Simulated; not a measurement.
# Tuning the hybrid under G0W0: MgO (Fm-3m)

How do the start's gap and the G0W0 gap of MgO (Fm-3m) follow the exact-exchange fraction?

Method: G0W0 on a series of starts, plane waves, PAW.

**Experimental background.**

- Gap 7.83 eV: literature experimental gap; bulk crystal (quoted in “Electronic structure of alkaline earth and post-transition metal oxides”, 2009, arxiv:0908.1581).

## (1) The structure

The structure is cubic, space group Fm-3m (No. 225). The conventional cell has a = 4.194 Å, b = 4.194 Å, c = 4.194 Å, α = 90.00°, β = 90.00°, γ = 90.00°. Nearest to Mg lie 6 O at 2.10 Å. Nearest to O lie 6 Mg at 2.10 Å. Farther neighbours and most contacts between anions are not listed.

The cell and positions are those that the Materials Project relaxed with its own functionals (PBE, PBE+U or r2SCAN), kept fixed.

## (2) Start PBE

Now the one-shot GW correction: screening in the RPA, then the self-energy of the levels asked for. This step takes PAW set soft_1 files.

This step: G0W0 on PBE, plane waves, PAW; PAW set soft_1.

File input.yaml:

```yaml
crystal:
  lattice:
    - [0.0, 2.0970013927, 2.0970013927]
    - [2.0970013927, 0.0, 2.0970013927]
    - [2.0970013927, 2.0970013927, 0.0]
  atoms:
    - { symbol: Mg, position: [0.0, 0.0, 0.0] }
    - { symbol: O, position: [0.5, 0.5, 0.5] }
kpoints:
  mp_grid: { grid: [8, 8, 8] }
hamiltonian:
  xc: pbe
  pseudopotentials: { kind: paw, paw: { folder: soft_1 } }
scf:
  occupations: { method: fixed }
gw:
  n_empty_bands: 76
  ecut_chi: 150.0
  qp_bands: [v2, c2]
  qp_kpoints: band_edges
  screening: { model: contour_deformation }
```

Command:

```
dft run input.yaml --threads 3 --pin off --max-ram 92160MiB --backend cuda --events-out ev --progress --plain --runs-dir out --devices 1 --max-vram 13GiB
```

Numbers of over 12 decimals in the logs are rounded to 6 here.

What it wrote:

```text
GPUs: using 1 of 1 available (devices: 1).
Engine: dft, x86_64-unknown-linux-gnu
Pseudopotentials: kind: paw
Pseudopotential: Mg, paw, valence charge 10, recommended cutoff 420 eV (normal), soft_1/Mg.paw
Pseudopotential: O, paw, valence charge 6, recommended cutoff 420 eV (normal), soft_1/O.paw
Functional definition: PBE
  parameter kappa = 0.804
  parameter beta = 0.066725
  exchange = pbe_x(kappa = kappa, mu = beta*pi^2/3)
  correlation = pbe_c(beta = beta)
device memory: the entry about to start is reckoned to put 0.4 GiB on a device that reports 26.7 GiB free (of which the cap on the GPU budget leaves the run 13.0 GiB)
GPU FFT provider: cuFFT
GPU libraries: cuBLAS 13.8.2, cuFFT 12.4.0, cuSOLVER 12.3.4
Crystal: 2 atoms, lattice volume = 18.443 Å³
Basis set: ecut = 420 eV, 339 PW (Γ)
Bands: 12, of which v1, the nominal top of the filled ones, is band 8 counted from 1 (7 counted from 0)
Symmetry: 48 space group operations
Space group: Fm-3m (ITA 225), of the structure as read, at distance tolerance 2.6e-5 Å
k-points: 29 of 512
Non-local potential: Mg, projectors of the file, l = 0: 3, l = 1: 2, l = 2: 1
Non-local potential: O, projectors of the file, l = 0: 2, l = 1: 2, l = 2: 1
PAW form: soft (Blöchl's): semilocal exchange-correlation on the pseudo side does not see the compensation charge
PAW one-centre angular grid: Mg, 110 points (default); XC on 64 Gauss nodes
PAW one-centre angular grid: O, 110 points (default); XC on 64 Gauss nodes
Initial density: superposition of atomic densities (chi_scale 0.1, normalization cell, long waves kept (reshape's long-wave potential 0.00 eV rms))
Initial wavefunctions: pseudopotential atomic-orbital guess
GPU buffer pool allocated for 8000 grid points (all kernels)
GPU transforms: local potential and band sums: pruned to the plane-wave sphere, on 20×20×20
Functional: x = pbe(κ = 0.804, μ = 0.219515), c = pbe(β = 0.066725)
SCF iter   1: F=—  HF=-2494.086301 eV  |F-HF|=—  |Δ(HF+E_count)|=         —  Δρ=7.13e-2  dr2=5.03e-1  ethr=3.10e-3  ⟨swp⟩=4.1  Hψ=1965  notcnv=0  defer=20
preconditioner: auto → none  [insulator: Δε(μ)=4.534 eV  Ē_g=18.503 eV  n_scr=8 (ndim 8)  ℏωp=24.5 eV  f_vac=0.000  ε∞_Penn≈2.7]
SCF iter   2: F=—  HF=-2494.070458 eV  |F-HF|=—  |Δ(HF+E_count)|=   1.58e-2  Δρ=2.85e-2  dr2=8.04e-2  ethr=3.10e-3  ⟨swp⟩=2.9  Hψ=751  notcnv=0  defer=48
SCF iter   3: F=—  HF=-2494.119669 eV  |F-HF|=—  |Δ(HF+E_count)|=   4.92e-2  Δρ=4.63e-3  dr2=2.50e-3  ethr=5.03e-4  ⟨swp⟩=2.5  Hψ=592  notcnv=0  defer=55
SCF iter   4: F=—  HF=-2494.122899 eV  |F-HF|=—  |Δ(HF+E_count)|=   3.23e-3  Δρ=2.72e-3  dr2=9.18e-4  ethr=1.56e-5  ⟨swp⟩=2.2  Hψ=590  notcnv=0  defer=56
SCF iter   5: F=—  HF=-2494.122632 eV  |F-HF|=—  |Δ(HF+E_count)|=   2.67e-4  Δρ=3.05e-4  dr2=8.75e-6  ethr=5.74e-6  ⟨swp⟩=2.0  Hψ=489  notcnv=0  defer=56
SCF iter   6: F=-2494.122640 eV  HF=-2494.122640 eV  |F-HF|=2.13e-8  |Δ(HF+E_count)|=   8.24e-6  Δρ=1.79e-5  dr2=1.93e-8  ethr=6.25e-10  ⟨swp⟩=4.0  Hψ=1566  notcnv=0
SCF 1 converged in 6 iterations: F = -2494.122640 eV  dr2 = 1.93e-8
[...]
device memory: the entry about to start is reckoned to put 0.5 GiB on a device that reports 27.5 GiB free (of which the cap on the GPU budget leaves the run 13.0 GiB)
NSCF: frozen V_eff on 29 k-points, pencils in batches of 32, up to order 48
[...]
device memory: the entry about to start is reckoned to put 1.2 GiB on a device that reports 30.6 GiB free (of which the cap on the GPU budget leaves the run 13.0 GiB)
NSCF: frozen V_eff on 29 k-points, pencils in batches of 32, up to order 356
G₀W₀ screening: q 1/29
[... further progress lines ...]
SCF converged after 6 iterations
Free energy (F): -2494.122640 eV
Harris-Foulkes:  -2494.122640 eV  (|F-HF|=2.13e-8)
Internal energy: -2494.122640 eV  (E = F + TS)
E sigma→0 (E₀):  -2494.122640 eV
Fermi energy:    8.216166 eV
--- Per-component energies (eV) ---
  E_band       = -291.005374
  E_kinetic    = 243.937607
  E_local      = -1684.897838  (includes V_loc(G=0)·N_el)
  E_nonlocal   = 246.935791
  E_hartree    = 558.947267
  E_xc         = -100.781610
  E_vxc        = -129.132451  (∫ρ·V_xc dr)
  E_paw        = -463.345969  (= ΣΔE_a)
  E_vpaw       = -85.744046  (= ΣTr[D̂ρ^β])
  E_aug_tail   = 0.000768  (compensation charges beyond the density's cutoff)
  E_ewald      = -1294.918655
  E_smearing   = -0.000000  (= −TS)
  E_closure    = -0.000000  (closes the sum)
  Σ components = -2494.122640   (vs F -2494.122640, Δ=0.00e0)
--- Band table (eV; the first three rows and the last of 29) ---
  k-point 0: bands = [... 4 lower, -9.0985, 8.2162, 8.2162, 8.2162, 13.0890, 24.1069, 24.1069, 24.1069]
  k-point 1: bands = [... 4 lower, -8.9257, 7.2614, 8.1119, 8.1119, 13.9993, 22.4176, 24.4708, 24.4708]
  k-point 2: bands = [... 4 lower, -8.4774, 5.5425, 7.8713, 7.8713, 15.4415, 20.8843, 24.9989, 24.9989]
  k-point 28: bands = [... 4 lower, -7.4559, 5.2471, 5.2471, 6.4310, 19.9654, 19.9654, 20.5526, 23.9397]
--- G₀W₀: contour deformation, 6 samples at zero and on the imaginary axis and 4 off it, 512 q-points, 76 empty bands' worth ---
  eigenvalues of the whole cell's RPA ε∞ on this k-mesh (on a slab, of 1 + 4πα/V) = 3.0298, 3.0298, 3.0298; static W/v taken at q = 0 is 0.330055
  bands read: the sum over 84 bands ends inside a degenerate multiplet in 3 slots, whose members it reads at an even weight; the widest, k=1: bands 84 to 85 (counted from 1) at 1/2 each
  gw.qp_kpoints: band_edges: 14 of 29 stored k-points solved, in 1 pass; an edge of the gap read off the rows below is read off those points alone
    valence top: of the k-points left out ik 12 came nearest to being solved in a further pass, in band 7 (counted from 1, as in the quasiparticle table): it holds the edge there only if its correction is more favourable than any solved in that band by at least 0.741 eV; those differ by 0.446 eV
    conduction bottom: of the k-points left out ik 12 came nearest to being solved in a further pass, in band 9 (counted from 1, as in the quasiparticle table): it holds the edge there only if its correction is more favourable than any solved in that band by at least 3.073 eV; those differ by 0.702 eV
    ik  band        ε_KS         Σx   Σc(E_QP)       V_xc       Z   E_QP_lin       E_QP  E_QP is
     0     7      8.2162   -26.4736     4.1801   -20.9599  0.7920     6.8668     6.8826  root
     0     8      8.2162   -26.4736     4.1801   -20.9599  0.7920     6.8668     6.8826  root
     0     9     13.0890   -10.1548    -3.6570   -14.9022  0.8480    14.1856    14.1794  root
     0    10     24.1069    -3.7290    -4.8635    -9.6552  0.8371    25.1819    25.1696  root
     1     7      8.1119   -26.3679     4.2031   -20.8094  0.7916     6.7399     6.7565  root
     1     8      8.1119   -26.3679     4.2031   -20.8094  0.7916     6.7399     6.7565  root
     1     9     13.9993   -10.9361    -3.6289   -15.7438  0.8411    15.1859    15.1782  root
     1    10     22.4176    -4.1056    -4.8353    -9.9607  0.8342    23.4486    23.4373  root
     2     7      7.8713   -26.1366     4.2544   -20.4800  0.7906     6.4508     6.4691  root
     2     8      7.8713   -26.1366     4.2544   -20.4800  0.7906     6.4508     6.4691  root
     2     9     15.4415   -10.2020    -3.9282   -15.3953  0.8379    16.7170    16.7066  root
     2    10     20.8843    -6.1378    -4.7874   -12.1561  0.8273    22.1293    22.1151  root
     3     7      7.6449   -25.9329     4.3009   -20.1891  0.7897     6.1820     6.2021  root
     3     8      7.6449   -25.9329     4.3009   -20.1891  0.7897     6.1820     6.2021  root
[...]
24    10     18.6756    -5.3006    -4.3518   -10.6792  0.8456    19.7103    19.7024  root
    28     7      5.2471   -23.9138     4.5622   -17.5720  0.7809     3.4262     3.4674  root
    28     8      6.4310   -24.7719     4.3940   -18.7527  0.7861     4.7765     4.8059  root
    28     9     19.9654    -7.8928    -4.6945   -13.9897  0.8208    21.3869    21.3678  root
    28    10     19.9654    -7.8928    -4.6945   -13.9897  0.8208    21.3869    21.3678  root
```

The job ended after 39 s (1 × NVIDIA H100 80GB HBM3 (shared by 6 runs) with 3 threads of AMD EPYC 7R13 (Zen 3), shared host; peak memory 1.1 GiB).

In the SCF lines HF is the Harris–Foulkes energy and dr2 the Hartree energy of the density residual, in eV; the loop may stop once dr2 is under the threshold and the program's other checks hold. Hψ counts applications of the Hamiltonian.

This step gave:

```
bands summed                                 : 84
RPA ε∞ on this mesh (eigenvalues)            : 3.030, 3.030, 3.030
plane waves in the screening matrix          : 65
q-points in the mesh                         : 512
G0W0 gap on the mesh                         : 7.297 eV
k of the valence top                         : 0, 0, 0
k of the conduction bottom                   : 0, 0, 0
starting gap on the mesh                     : 4.873 eV
Z at the valence top                         : 0.7920
Z at the conduction bottom                   : 0.8480
least direct G0W0 gap on the computed points : 7.297 eV
```

The gap on the mesh goes from 4.87 eV to 7.30 eV, a correction of +2.42 eV. Between the two edge states, bare exchange in place of the xc potential would open the gap by 10.26 eV, and correlation takes back 7.84 eV.

## (3) Start PBE with 10 % screened exact exchange

The share of exact exchange in the start is moved, to follow start and result together. These starts are built on PBE, whatever the semilocal base run was.

This step: G0W0 on PBE with a share 0.1 of screened exact exchange (omega 0.2078 1/A), plane waves, PAW; PAW set soft_1.

input.yaml: that of step 2 with these lines changed.

```diff
@@ -11,3 +11,6 @@
 hamiltonian:
-  xc: pbe
+  xc:
+    exchange: pbe
+    correlation: pbe
+    exx: { coeff: 0.1, omega: 0.2078 }
   pseudopotentials: { kind: paw, paw: { folder: soft_1 } }
```

What it wrote:

```text
GPUs: using 1 of 1 available (devices: 1).
[...]
davidson cushion auto → on  (no smearing: the cushion is to keep the highest requested band from converging to the state above it; pin scf.eigensolver.cushion to override)
[...]
GPU FFT provider: cuFFT
GPU libraries: cuBLAS 13.8.2, cuFFT 12.4.0, cuSOLVER 12.3.4
Crystal: 2 atoms, lattice volume = 18.443 Å³
Basis set: ecut = 420 eV, 339 PW (Γ)
Bands: 12, of which v1, the nominal top of the filled ones, is band 8 counted from 1 (7 counted from 0)
Symmetry: 48 space group operations
[...]
k-points: 29 of 512
[...]
GPU buffer pool allocated for 8000 grid points (all kernels)
[...]
SCF iter   1: F=—  HF=-2494.074037 eV  |F-HF|=—  |Δ(HF+E_count)|=         —  Δρ=7.14e-2  dr2=5.01e-1  ethr=1.00e-1  ⟨swp⟩=5.8  Hψ=1229  notcnv=0
[...]
0     7      7.7196   -26.4716     3.9851   -21.4333  0.8043     6.6579     6.6663  root
     0     8      7.7196   -26.4716     3.9851   -21.4333  0.8043     6.6579     6.6663  root
     0     9     13.2803    -9.9695    -3.6043   -14.6118  0.8574    14.3233    14.3183  root
     0    10     24.3897    -3.7093    -4.6897    -9.3588  0.8490    25.3575    25.3495  root
     1     7      7.6113   -26.3655     4.0044   -21.2887  0.8040     6.5299     6.5388  root
     1     8      7.6113   -26.3655     4.0044   -21.2887  0.8040     6.5299     6.5388  root
     1     9     14.1974   -10.6739    -3.5868   -15.3800  0.8513    15.3228    15.3167  root
     1    10     22.6887    -4.0587    -4.6683    -9.6477  0.8457    23.6164    23.6094  root
[...]
28     7      4.6614   -23.9670     4.3055   -18.2099  0.7945     3.1874     3.2098  root
    28     8      5.8820   -24.8033     4.1631   -19.3258  0.7990     4.5515     4.5675  root
    28     9     20.2716    -7.7288    -4.5286   -13.5214  0.8329    21.5487    21.5357  root
    28    10     20.2716    -7.7288    -4.5286   -13.5214  0.8329    21.5487    21.5357  root
[key lines of the parts left out:]
Free energy (F): -2494.202708 eV
Fermi energy:    7.719559 eV
```

Wall time 54 s (1 × NVIDIA H100 80GB HBM3 (shared by 6 runs) with 3 threads); peak memory 1.2 GiB.

This step gave:

```
bands summed                                 : 84
RPA ε∞ on this mesh (eigenvalues)            : 2.850, 2.850, 2.850
plane waves in the screening matrix          : 65
q-points in the mesh                         : 512
G0W0 gap on the mesh                         : 7.652 eV
k of the valence top                         : 0, 0, 0
k of the conduction bottom                   : 0, 0, 0
starting gap on the mesh                     : 5.561 eV
Z at the valence top                         : 0.8043
Z at the conduction bottom                   : 0.8574
least direct G0W0 gap on the computed points : 7.652 eV
```

Against the run with 8×8×8 mesh, 76 empty bands, screening to 150 eV, PAW set soft_1 files on PBE, the gap moves by +0.36 eV, while the start moved by +0.69 eV.

## (4) Start PBE with 15 % screened exact exchange

This step: G0W0 on PBE with a share 0.15 of screened exact exchange (omega 0.2078 1/A), plane waves, PAW; PAW set soft_1.

input.yaml: that of step 3 with these lines changed.

```diff
@@ -14,3 +14,3 @@
     correlation: pbe
-    exx: { coeff: 0.1, omega: 0.2078 }
+    exx: { coeff: 0.15, omega: 0.2078 }
   pseudopotentials: { kind: paw, paw: { folder: soft_1 } }
```

What it wrote:

```text
GPUs: using 1 of 1 available (devices: 1).
[...]
GPU FFT provider: cuFFT
GPU libraries: cuBLAS 13.8.2, cuFFT 12.4.0, cuSOLVER 12.3.4
Crystal: 2 atoms, lattice volume = 18.443 Å³
Basis set: ecut = 420 eV, 339 PW (Γ)
Bands: 12, of which v1, the nominal top of the filled ones, is band 8 counted from 1 (7 counted from 0)
Symmetry: 48 space group operations
[...]
k-points: 29 of 512
[...]
1     9     14.2992   -10.5511    -3.5631   -15.1986  0.8560    15.3890    15.3836  root
     1    10     22.8235    -4.0355    -4.5897    -9.4926  0.8509    23.6966    23.6909  root
[...]
28     7      4.3668   -23.9928     4.1864   -18.5305  0.8008     3.0750     3.0909  root
    28     8      5.6049   -24.8186     4.0549   -19.6151  0.8051     4.4451     4.4563  root
    28     9     20.4231    -7.6490    -4.4504   -13.2918  0.8384    21.6262    21.6155  root
    28    10     20.4231    -7.6490    -4.4504   -13.2918  0.8384    21.6262    21.6155  root
[key lines of the parts left out:]
Free energy (F): -2494.247767 eV
Fermi energy:    7.467554 eV
```

It took 48 s on 1 × NVIDIA H100 80GB HBM3 (shared by 6 runs) with 3 threads; peak memory 1.2 GiB; 68 s of CPU time.

Numbers from this step:

* bands summed: 84
* RPA ε∞ on this mesh (eigenvalues): 2.771, 2.771, 2.771
* plane waves in the screening matrix: 65
* G0W0 gap on the mesh: 7.822 eV
* k of the valence top: 0, 0, 0
* k of the conduction bottom: 0, 0, 0
* starting gap on the mesh: 5.911 eV
* least direct G0W0 gap on the computed points: 7.822 eV

Against the run with 8×8×8 mesh, 76 empty bands, screening to 150 eV, PAW set soft_1 files on PBE with 10 % screened exact exchange, the gap moves by +0.17 eV, while the start moved by +0.35 eV.

## (5) Start PBE with 40 % screened exact exchange

This step: G0W0 on PBE with a share 0.4 of screened exact exchange (omega 0.2078 1/A), plane waves, PAW; PAW set soft_1.

input.yaml: that of step 4 with these lines changed.

```diff
@@ -14,3 +14,3 @@
     correlation: pbe
-    exx: { coeff: 0.15, omega: 0.2078 }
+    exx: { coeff: 0.4, omega: 0.2078 }
   pseudopotentials: { kind: paw, paw: { folder: soft_1 } }
```

What it wrote:

```text
GPUs: using 1 of 1 available (devices: 1).
[...]
GPU FFT provider: cuFFT
GPU libraries: cuBLAS 13.8.2, cuFFT 12.4.0, cuSOLVER 12.3.4
Crystal: 2 atoms, lattice volume = 18.443 Å³
Basis set: ecut = 420 eV, 339 PW (Γ)
Bands: 12, of which v1, the nominal top of the filled ones, is band 8 counted from 1 (7 counted from 0)
Symmetry: 48 space group operations
[...]
k-points: 29 of 512
[...]
1     9     14.8305   -10.0026    -3.4283   -14.2981  0.8764    15.7003    15.6977  root
     1    10     23.4909    -3.9231    -4.2339    -8.7299  0.8739    24.0656    24.0638  root
[...]
28     7      2.8773   -24.1142     3.6652   -20.1478  0.8282     2.5757     2.5763  root
    28     8      4.1972   -24.8907     3.5753   -21.0867  0.8316     3.9682     3.9686  root
    28     9     21.1659    -7.2719    -4.0994   -12.1865  0.8623    21.9845    21.9811  root
    28    10     21.1659    -7.2719    -4.0994   -12.1865  0.8623    21.9845    21.9811  root
[key lines of the parts left out:]
Free energy (F): -2494.520243 eV
Fermi energy:    6.174864 eV
```

It took 53 s on 1 × NVIDIA H100 80GB HBM3 (shared by 6 runs) with 3 threads; peak memory 1.3 GiB; 69 s of CPU time.

This step gave:

```
bands summed                                 : 84
RPA ε∞ on this mesh (eigenvalues)            : 2.454, 2.454, 2.454
plane waves in the screening matrix          : 65
G0W0 gap on the mesh                         : 8.601 eV
k of the valence top                         : 0, 0, 0
k of the conduction bottom                   : 0, 0, 0
starting gap on the mesh                     : 7.721 eV
least direct G0W0 gap on the computed points : 8.601 eV
```

Against the run with 8×8×8 mesh, 76 empty bands, screening to 150 eV, PAW set soft_1 files on PBE with 15 % screened exact exchange, the gap moves by +0.78 eV, while the start moved by +1.81 eV.

(Part 1 of 2 ends here.)

[Paths, hosts, dates, memory and timing lines, banners, echoed tables and standing remarks are left out of the program output.]

[Logs are printed without paths, hosts, clocks, repeated set-up lines and the standing remarks that a program may print on its own settings, such as how far it seeks lower states.]

[Runs of the session that timed out or met a known fault of the program may be left out.]

[Cells called generated may have been cut or substituted from an entry of the Crystallography Open Database or the Materials Project.]

[Hosts, paths, dates, database ids (printed as entryN), source tags and the programs' standing remarks are cut or masked in the printed files.]
